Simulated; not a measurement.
# B_Al (+1) in a 72-atom cell of AlN (P6_3mc), part 3 of 3

Aim: the structure, spin and electronic states of B_Al in AlN (P6_3mc) with charge +1. The model is a cell of 72 host atoms with 1 Al taken out and 1 B put in.

Plane-wave PAW DFT, r2SCAN and HSE06; relaxation and single points of a defect supercell at fixed charge in a uniform background.

So far: The structure; Geometry, r2SCAN; Relaxation, HSE06.

## Step 4: Single point

Level of this step: plane-wave PAW DFT, HSE06; single point of a supercell at fixed charge in a uniform background; PAW set soft_1.

This run also reports how far each state near the gap is spread, and the spin density at the nuclei.

File qp1_M1.hyb/input.yaml:

```yaml
crystal:
  checkpoint: "../qp1_M1.hrelax.run"
  host: checkpoint
total_charge: 1
basis:
  ecutwfc: 420
  xc_grid: 2
hamiltonian:
  xc: hse06
  pseudopotentials: { kind: paw, paw: { folder: soft_1 } }
kpoints:
  mp_grid: { grid: [1, 1, 1], shift: [0.25, 0.25, 0.25] }
magnetization:
  spin_polarized: true
  initial_magnetization: 1
  spin_locking: { lock_magnetization: hard }
scf:
  occupations: { method: fixed }
  max_iter: 100
output:
  forces: true
  charged_corrections:
    epsilon: [4.49, 4.49, 4.72]
    static_epsilon: [8.15, 8.15, 9.65]
    defect_position: [0.444444, 0.555556, 0.499602]
  eigenvalues: true
  eigenstates: { localisation: true }
  populations: true
  efg: {}
  write_density: true
  write_potential: true
  volumetric_format: npy
checkpoint:
  read: "../qp1_M1.hrelax.run"
  write: "../qp1_M1.hyb.run"
  compress: false
  write_wavefunctions: false
  write_every: 100000
```

Launch:

```bash
$ dft run input.yaml --threads 8 --pin off --max-ram 18841MiB --backend cpu --events-out ev --progress --plain --runs-dir out
```

Numbers of over 12 decimals in the logs are rounded to 6 here.

Log:

```text
[...]
Crystal: 72 atoms, lattice volume = 748.907 Å³
Basis set: ecut = 420 eV, 14685 PW (Γ), exchange–correlation on 128×128×144 points (8 copies of the dense FFT grid, shifted against one another)
Bands: 216, of which v1, the nominal top of the filled ones, is band 144 counted from 1 (143 counted from 0)
Symmetry: 1 space group operations
k-points: 1
[...]
Stability of the state it starts from, as read at its close in the collinear treatment: not read, because the functional holds exact exchange (a hybrid, or Hartree-Fock), whose exchange loop this test does not read (fock_operator); its run was given moments
[...]
Frozen-core exchange: fock
[...]
atom  66  Al V_zz =    -1.364034   η = 0.8315   by run symmetry: not_imposed
[...]
F Makov-Payne    = n/a  (the rows are of the electrons' constant alone; dft place-levels tells what screens the charge)
[...]
--- Band table (eV) ---
[...]
--- Löwdin populations: 72 sites ---
  site symbol       q [e]    m [muB]
     0     Al      1.8760    -0.0003
     1     Al      1.8760    -0.0008
  [... 7 atoms left out ...]
     9     Al      1.8763    -0.0008
    10      N      5.7974     0.0194
  [... 14 atoms left out ...]
    25     Al      1.8761    -0.0008
  [... 7 atoms left out ...]
    33      B      2.5922    -0.0093
    34      N      5.7960     0.0194
  [... 4 atoms left out ...]
    39      N      5.7138     0.8388
  [... 1 atom left out ...]
    41     Al      1.8759    -0.0006
    42      N      5.7976     0.0191
  [... 14 atoms left out ...]
    57     Al      1.8758    -0.0006
  [... 7 atoms left out ...]
    65     Al      1.8761    -0.0008
  [... 6 atoms left out ...]
  spilling = 0.008144 (of n_electrons = 287.000000)
[key lines of the parts left out:]
Magnetization: 1.0000 μB (144.0000 up, 143.0000 down)
Free energy (F): -32913.498161 eV
Fermi energy:    5.913673 (↑ 5.913673, ↓ 5.912383) eV
```

Wall time 2 min (8 threads of Arm Neoverse V1, shared host); peak memory 2.8 GiB; 15 min of CPU time.

From eigenstates.tsv, first k-point; energies on the run's zero. The participation number counts the atoms that a state is spread over, of 72; bands count from 0.

```
spin  band  energy (eV)  occupation  participation  largest share on  share
down   137        5.551        1.00           41.6               N15   0.04
down   138        5.583        1.00           39.5               N39   0.06
down   139        5.630        1.00           42.0               N36   0.05
down   140        5.756        1.00           43.8                N7   0.04
down   141        5.815        1.00           37.2               N27   0.04
down   142        5.912        1.00           38.1               N51   0.05
down   143        8.350        0.00            2.6               N40   0.62
down   144       12.305        0.00           17.1               B34   0.21
down   145       12.588        0.00           34.4               B34   0.06
down   146       12.853        0.00           66.0              Al41   0.03
down   147       12.975        0.00           62.5               N51   0.03
  up   138        5.539        1.00           42.2               N55   0.05
  up   139        5.554        1.00           42.5               N39   0.05
  up   140        5.730        1.00           42.0               N47   0.04
  up   141        5.750        1.00           40.4               N15   0.05
  up   142        5.803        1.00           36.7               N27   0.05
  up   143        5.914        1.00           42.2               N51   0.04
  up   144       12.252        0.00           13.5               B34   0.25
  up   145       12.573        0.00           34.4               B34   0.06
  up   146       12.844        0.00           65.8              Al41   0.03
  up   147       12.957        0.00           62.8               N51   0.03
  up   148       13.094        0.00           66.1              Al18   0.02
```

Under HSE06 at one point at (¼, ¼, ¼), the highest filled state is spin up, spread over 42 of 72 atoms, and the lowest empty one, 2.44 eV above it, is spin down, spread over 3 of 72 atoms.

Valence electrons by atom (Löwdin), nearest atoms first, with the excess over far atoms of the same element, which can also hold differences between inequivalent host sites (the log counts sites from 0):

```
atom  distance from the centre (Å)  electrons  excess
 B34                          0.47      2.592       -
 N43                          1.64      5.798  -0.238
 N35                          1.64      5.796  -0.240
 N11                          1.64      5.797  -0.238
 N40                          2.18      5.714  -0.322
Al42                          3.06      1.876  -0.004
Al10                          3.07      1.876  -0.003
Al66                          3.07      1.876  -0.003
```

The largest moments in the atoms' spheres: N40 0.56, N15 0.04, N47 0.04, N39 0.04, N35 0.01, N11 0.01 μB.

Isotropic hyperfine couplings from the contact spin densities (Fermi contact term with core polarisation, no dipolar part), the largest:

```
atom  isotope  distance from the centre (Å)  contact spin density (e/Å³)  A (MHz)
Al13     27Al                          3.12                       -0.167    -28.8
Al45     27Al                          3.12                       -0.166    -28.7
Al37     27Al                          3.12                       -0.164    -28.4
 N40      14N                          2.18                        0.485     23.2
Al38     27Al                          4.94                       0.0341      5.9
 N39      14N                          4.76                       0.0790      3.8
 N47      14N                          4.76                       0.0744      3.6
 N15      14N                          4.76                       0.0743      3.6
 Al6     27Al                          5.86                      -0.0114     -2.0
Al70     27Al                          5.86                      -0.0104     -1.8
```

Spin density in the ac plane at fractional y = 0.556, through the centre, with atoms of Al and N and B within 0.45 Å of it.

Ten even steps from '0' (-0.07 × 1e-1 e/Å³) to '9' (9.39 × 1e-1 e/Å³), each cell a mean:
```
00000000000000000000000000
00000000000000000000000000
00000000000000000000000000
00000000000000000000000000
00000000001220000000000000
00000000002861000000000000
00000000001640000000000000
00000000002971000000000000
00000000001321000000000000
00000000000000000000000000
00000000000000000000000000
00000000000000000000000000
00000000000000000000000000
00000000000000000000000000
00000000000000000000000000
00000000000000000000000000
00000000000000000000000000
00000000000000000000000000
00000000000000000000000000
00000000000000000000000000
00000000000000000000000000
00000000000000000000000000
00000000000000000000000000
00000000000000000000000000
```
Columns run along a (9.3 Å), rows up along c (10.0 Å). Atoms in or near the plane, at fractional coordinates: Al at (0.12, 0.50), N at (0.11, 0.19), Al at (0.11, 0.00), N at (0.11, 0.69), B at (0.44, 0.45), N at (0.44, 0.19), Al at (0.44, 0.00), N at (0.44, 0.72), Al at (0.77, 0.50), N at (0.78, 0.19), Al at (0.78, 0.00), N at (0.78, 0.69).

Electrostatic potential energy in the ac plane at fractional y = 0.556, through the centre, with atoms of Al and N and B within 0.45 Å of it. With pseudopotentials it is smooth inside the atoms' cores, unlike the true potential.

Ten even steps from '0' (-36 eV) to '9' (11 eV), each cell a mean:
```
76897799977986799867976899
97666899986667899986668999
99889999998889999998889999
99999999999999999999999999
99999988899889988899999888
88778877885126877888688877
86104887882004887872027877
95002899995127999971017988
98436999999889999985359999
98778999999999999987779999
86676799999889999866767999
76998689996447999869986899
86897689882004889868976899
97666898883005889976668999
99888999997568999998889999
99999999999999999999999999
99999988899999888899999888
88768876788778877887678877
85103877784116877872027877
95002888882004888971017989
98547999996347999996469999
98778999998778999987778999
86776799976766899876766899
76997699867996799868986899
```
Columns run along a (9.3 Å; values clipped at the 3rd and 97th percentile), rows up along c (10.0 Å). Atoms in or near the plane, at fractional coordinates: Al at (0.12, 0.50), N at (0.11, 0.19), Al at (0.11, 0.00), N at (0.11, 0.69), B at (0.44, 0.45), N at (0.44, 0.19), Al at (0.44, 0.00), N at (0.44, 0.72), Al at (0.77, 0.50), N at (0.78, 0.19), Al at (0.78, 0.00), N at (0.78, 0.69).

Valence density in the ac plane at fractional y = 0.556, through the centre, with atoms of Al and N and B within 0.45 Å of it. It is the smooth field of the valence electrons, not physical close to the nuclei.

Ten even steps from '_' (0.1 e/Å³) to '@' (3.4 e/Å³), each cell a mean:
```
____________......____________......__________......
____________......____________......__________......
____________________________________________________
____________________________________________________
____________________......__________________________
__..::--::..______..==**++--..______..::--::..______
..==##%%++..______::##@@@@++..______::**%%**::______
..==@@@@**::______..==**++--..______--%%@@%%--______
__::++**--..__________....__________..==**==..______
____......____________________________......________
____________________________________________________
____________________________________________________
____________....::........::::......__________......
____________....::::......::::::....__________......
______________......________....____________________
____________________________________________________
____________________________________________________
__..----::..________..::::..________..::--::..______
..==%%%%++::______..++%%##--..____..--##@@##::..____
..==@@@@**::______::**@@@@==..______--%%@@%%--______
__::==++--..______..--**++::________..==++==..______
____......__________..::....__________......________
____________________________________________________
____________________________________________________
```
Columns run along a (9.3 Å), rows up along c (10.0 Å). Atoms in or near the plane, at fractional coordinates: Al at (0.12, 0.50), N at (0.11, 0.19), Al at (0.11, 0.00), N at (0.11, 0.69), B at (0.44, 0.45), N at (0.44, 0.19), Al at (0.44, 0.00), N at (0.44, 0.72), Al at (0.77, 0.50), N at (0.78, 0.19), Al at (0.78, 0.00), N at (0.78, 0.69).

## Step 5: Results

| Item | Value |
| --- | --- |
| charge | +1 |
| total moment | 1.00 μB, locked in the input |
| energy gained in the first finished relaxation of this state as set up | 3.55 eV, from the randomly displaced start |
| largest displacement from the ideal sites (HSE06) | 0.48 Å, counted against the far atoms |
| neighbours of B34 (HSE06) | N 1.54, N 1.54, N 1.54, N 2.65, N 2.66, Al 2.71, Al 2.71, Al 2.71 Å |
| move of B34 off its site | 0.48 Å |
| highest filled state at the first k-point | spin up, spread over 42 of 72 atoms |
| lowest empty state at the first k-point | 2.44 eV above it, spin down, spread over 3 of 72 atoms |
| largest moment in an atom's sphere | 0.56 μB on N40, 2.2 Å from the centre |
| largest contact hyperfine coupling | -29 MHz (27Al, Al13) |

At charge +1 the cell relaxes by 3.55 eV from its start (a figure that depends in part on that start) in its first finished relaxation; after the last one (HSE06) atoms stand up to 0.48 Å from the ideal sites; at the first k-point the highest filled state is spread over 42 of 72 atoms and the lowest empty one lies 2.44 eV above it. The energy fell by 3.548 eV from the randomly displaced start; against the sites as typed, N35 ends farthest off, by 0.22 Å. Under HSE06, first to last step the energy falls by 0.691 eV; the largest move, 0.50 Å, is that of B34. Limits: one k-point off the zone centre stands for the whole zone.

[Logs are printed without paths, hosts, clocks, repeated set-up lines and the standing remarks that a program may print on its own settings, such as how far it seeks lower states.]

[Hosts, paths, dates, database ids (printed as entryN), source tags and the programs' standing remarks are cut or masked in the printed files.]

[A defect's name tells the site on which it was built; relaxed atoms can leave that site.]

[For some hosts the program warned that the k-mesh of the response run may be too coarse for force constants and the static dielectric constant; such warnings are not shown here.]
